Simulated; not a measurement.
**Two sublattices by hand: the ordering temperature of Y2MnNiO6**

Given the couplings of Y2MnNiO6, at what temperature do the two kinds of site order in mean field, and which carries the larger order?

Calculated with an electronic-structure code; PBEsol with U = 4 eV on Mn d and U = 6 eV on Ni d; plane-wave spin-polarised DFT, collinear, default PAW files, exchange couplings from one run's states.

**What experiment says.**

“Ferromagnetism and the Effect of Free Charge Carriers on Electric Polarization in Y2NiMnO6 Double Perovskite” (2016, arxiv:1609.04511) reports for Y2NiMnO6, monoclinic cation-ordered double perovskite, by SQUID magnetometry at 200 Oe (polycrystalline, solid-state synthesis): ordering temperature (ferromagnetic Curie temperature from dM/dT) 81 K [taken from the derivative of magnetization in a 200 Oe field].

In doubt: couplings from runs with rigid moments are approximate, which bears on exchange couplings and what follows from them.

### Step 1. The starting structure

The structure is monoclinic, space group P2_1/c (No. 14). Conventional cell: a = 5.280 Å, b = 5.600 Å, c = 9.206 Å, α = 90.00°, β = 124.59°, γ = 90.00°. Y has 8 O at 2.25 to 2.69 Å nearest. Nearest to Mn lie 6 O at 1.93 to 1.96 Å. Nearest to Ni lie 6 O at 2.05 to 2.08 Å. O has 1 Mn at 1.94 Å and 1 Ni at 2.08 Å and 3 Y at 2.29 to 2.64 Å nearest. O has 1 Mn at 1.96 Å and 1 Ni at 2.08 Å and 3 Y at 2.31 to 2.69 Å nearest. Nearest to O lie 1 Mn at 1.93 Å and 1 Ni at 2.05 Å and 2 Y at 2.25 to 2.30 Å. Farther neighbours and most contacts between anions are not listed.

### Step 2. Given

input.yaml

```yaml
crystal:
  lattice:
    - [5.2799065752, 0.0, 0.0]
    - [0.0, 5.599818, 0.0]
    - [-5.226166174, 0.0, 7.5792624705]
  atoms:
    - { symbol: "Y", position: [0.229614, 0.929282, 0.248714] }
    - { symbol: "Y", position: [0.770386, 0.429282, 0.251286] }
    - { symbol: "Y", position: [0.770386, 0.070718, 0.751286] }
    - { symbol: "Y", position: [0.229614, 0.570718, 0.748714] }
    - { symbol: Mn, position: [0.5, 0.5, 0.5], spin: 2.9 }
    - { symbol: Mn, position: [0.5, 0.0, 0.0], spin: 2.9 }
    - { symbol: Ni, position: [0.0, 0.5, 0.0], spin: 1.6 }
    - { symbol: Ni, position: [0.0, 0.0, 0.5], spin: 1.6 }
    - { symbol: O, position: [0.149474, 0.688055, 0.447455] }
    - { symbol: O, position: [0.850526, 0.188055, 0.052545] }
    - { symbol: O, position: [0.850526, 0.311945, 0.552545] }
    - { symbol: O, position: [0.149474, 0.811945, 0.947455] }
    - { symbol: O, position: [0.74106, 0.707259, 0.057522] }
    - { symbol: O, position: [0.25894, 0.207259, 0.442478] }
    - { symbol: O, position: [0.25894, 0.292741, 0.942478] }
    - { symbol: O, position: [0.74106, 0.792741, 0.557522] }
    - { symbol: O, position: [0.365692, 0.962765, 0.75762] }
    - { symbol: O, position: [0.634308, 0.462765, 0.74238] }
    - { symbol: O, position: [0.634308, 0.037235, 0.24238] }
    - { symbol: O, position: [0.365692, 0.537235, 0.25762] }
magnetization:
  spin_polarized: true
kpoints:
  mp_grid: { grid: [6, 4, 4] }
  band_path:
    path:
      - [0.0, 0.0, 0.0]
      - [0.5, 0.0, 0.0]
      - [0.5, 0.5, 0.0]
      - [0.0, 0.0, 0.0]
      - [0.0, 0.0, 0.5]
      - [0.5, 0.5, 0.5]
      - [0.0, 0.5, 0.0]
    npoints: 11
hamiltonian:
  xc: pbesol
  hubbard:
    sites:
      - { species: Mn, l: d, u_eff: 4.0, starting_ns: occupation_matrices }
      - { species: Ni, l: d, u_eff: 6.0, starting_ns: occupation_matrices }
    projectors: ortho-atomic
scf:
  occupations: { method: fermi_dirac, width: 0.05 }
  lower_state_search: "off"
output:
  write_bands: true
  eigenstates:
    nscf_kmesh: { grid: [8, 6, 4] }
    top_band: c136
    exchange_couplings: { magnetic: [{ species: Mn }, { species: Ni }] }
checkpoint:
  read: ground.run
```

The run is started by

```
> dft run input.yaml --threads 32 --pin off --max-ram 92160MiB --backend cuda --events-out ev --progress --plain --runs-dir out --max-vram 78GiB
```

Numbers of over 12 decimals in the logs are rounded to 6 here.

The log of the run:

```text
Warning: checkpoint.read: this deck types DFT+U occupations (hamiltonian.hubbard.sites[].starting_ns) that are not shown to be those of the saved run. The run lays them and its moments on the saved charge alone, without the saved matrices and orbitals. Where it can, it adopts starting moments for atoms that the deck gives none. It can end on another state than the saved one. A deck that types no starting_ns takes the saved state as far as its other differences allow
[...]
k-point 41 ↓: bands = ["-90.8391", "-90.8391", "-66.9637", "-66.9637", "-51.4206", "-51.4206", "-51.4091", "-51.4091", "-51.3722", "-51.3722", "-35.8858", "-35.8858", "-35.8454", "-35.8454", "-35.8284", "-35.8284", "-29.5307", "-29.5307", "-29.5199", "-29.5199", "-10.3509", "-10.3509", "-10.1729", "-10.1729", "-9.9888", "-9.9888", "-9.6257", "-9.6257", "-9.5832", "-9.5832", "-9.5558", "-9.5558", "-6.0222", "-6.0222 [...]
Occupation matrices written to <dir>
[key lines of the parts left out:]
SCF converged after 16 iterations
```

Elapsed: 67 s, on 1 × NVIDIA GB200 with 32 threads of Arm Neoverse V2, shared host; peak memory 6.3 GiB.

This run about the ferromagnetic state, at constrained moments, gave the couplings below, with E = −Σ J_ij e_i·e_j over ordered pairs of unit vectors. The magnetic atoms fall into two kinds: Mn(A) (Mn5 and Mn6) and Ni(B) (Ni7 and Ni8). For one atom of each kind the table lists the shells whose term z × |J| reaches 10 % of the larger total from either end (a cut chosen so that the result stays within 4 % of the full sum); s is +1 for parallel and −1 for opposed moments in this state.

| from | to | distance (Å) | z | s | J (meV) | z s J (meV) |
| --- | --- | --- | --- | --- | --- | --- |
| Mn(A) | Ni(B) | 3.79 | 2 | +1 | 5.86 | 11.7 |
| Mn(A) | Ni(B) | 3.85 | 2 | +1 | 6.9 | 13.8 |
| Mn(A) | Ni(B) | 3.85 | 2 | +1 | 6.18 | 12.4 |
| Ni(B) | Mn(A) | 3.79 | 2 | +1 | 5.86 | 11.7 |
| Ni(B) | Mn(A) | 3.85 | 2 | +1 | 6.18 | 12.4 |
| Ni(B) | Mn(A) | 3.85 | 2 | +1 | 6.9 | 13.8 |

### Step 3. The molecular fields

Let m_A and m_B be the thermal means along each atom's own direction. Each pair counts twice, so an atom of kind a feels h_a = 2 Σ_b M_ab m_b, with M_ab the sum of z s J from a to the atoms of kind b. For classical unit spins m_a ≈ h_a/(3 k_BT) near the transition, so order sets in where k_BT = (2/3) λ, with λ the largest eigenvalue of M.

| M (meV) | to Mn(A) | to Ni(B) |
| --- | --- | --- |
| from Mn(A) | 0 | 37.88 |
| from Ni(B) | 37.88 | 0 |

λ = (M_AA + M_BB)/2 + √[((M_AA − M_BB)/2)² + M_AB M_BA] = 0 + √[(0)² + 1435] = 37.9 meV, so T = 2 × 37.88 / (3 × 0.08617) = 293 K. The program, with all shells, gives 284 K.

### Step 4. Outcome

* largest eigenvalue of M: 37.9 meV
* mean-field temperature by hand: 293 K
* mean-field temperature of the program: 284 K

In words: The 2 × 2 matrix gives a mean-field temperature of 293 K, 3.3 % from the program's value. The eigenvector has m_B/m_A = 1.00: just below the transition both kinds order alike. With fluctuations the other estimates are 180 K by Tyablikov. Possible causes of the miss against experiment: the U used is a customary value (see the range over U); the cell is not a measured one.

To bear in mind: The temperatures are classical; quantum spins would order higher and widen every miss. In sibling runs with other settings (the kind of rotation, the Hubbard U, the functional and Hund's J; 2 of 7 at rigid moments) the mean-field temperature, where this order stays the lowest by its couplings, runs from 192 to 352 K; it is not, or not firmly, in 1 (U = 0). This exercise is set only for crystals whose listed pairs give the program's mean-field value within 4 %, so that agreement is no test of the method. Temperatures are for classical spins of fixed length. The cell is a computed entry of a database, at its computed volume; whether it is the phase that this substance takes at low temperature was not checked, so the results belong to this structure alone. The program's own search for lower states was off in the run that this rests on.

Computed beside measured:

```
                quantity  measured  mean field, by hand       Tyablikov
ordering temperature (K)        81       293 (+261.8 %)  180 (+121.8 %)
```

Measured values from arxiv:1609.04511 (2016).

Verdict: For the ordering temperature, of the levels listed nearest comes Tyablikov (+121.8 %) and farthest mean field, by hand (+261.8 %). No cell relaxation is part of this session.

[Logs and program files are shortened in this print: banners, set-up blocks, solver, clock and traceback lines can be left out without a mark of their own.]

[Logs are printed without paths, hosts, clocks, repeated set-up lines and the standing remarks that a program may print on its own settings, such as how far it seeks lower states.]

[Hosts, paths, dates, database ids (printed as entryN), source tags and the programs' standing remarks are cut or masked in the printed files.]

[Where a cell is said to come from a database of computed structures, the database is the Materials Project.]
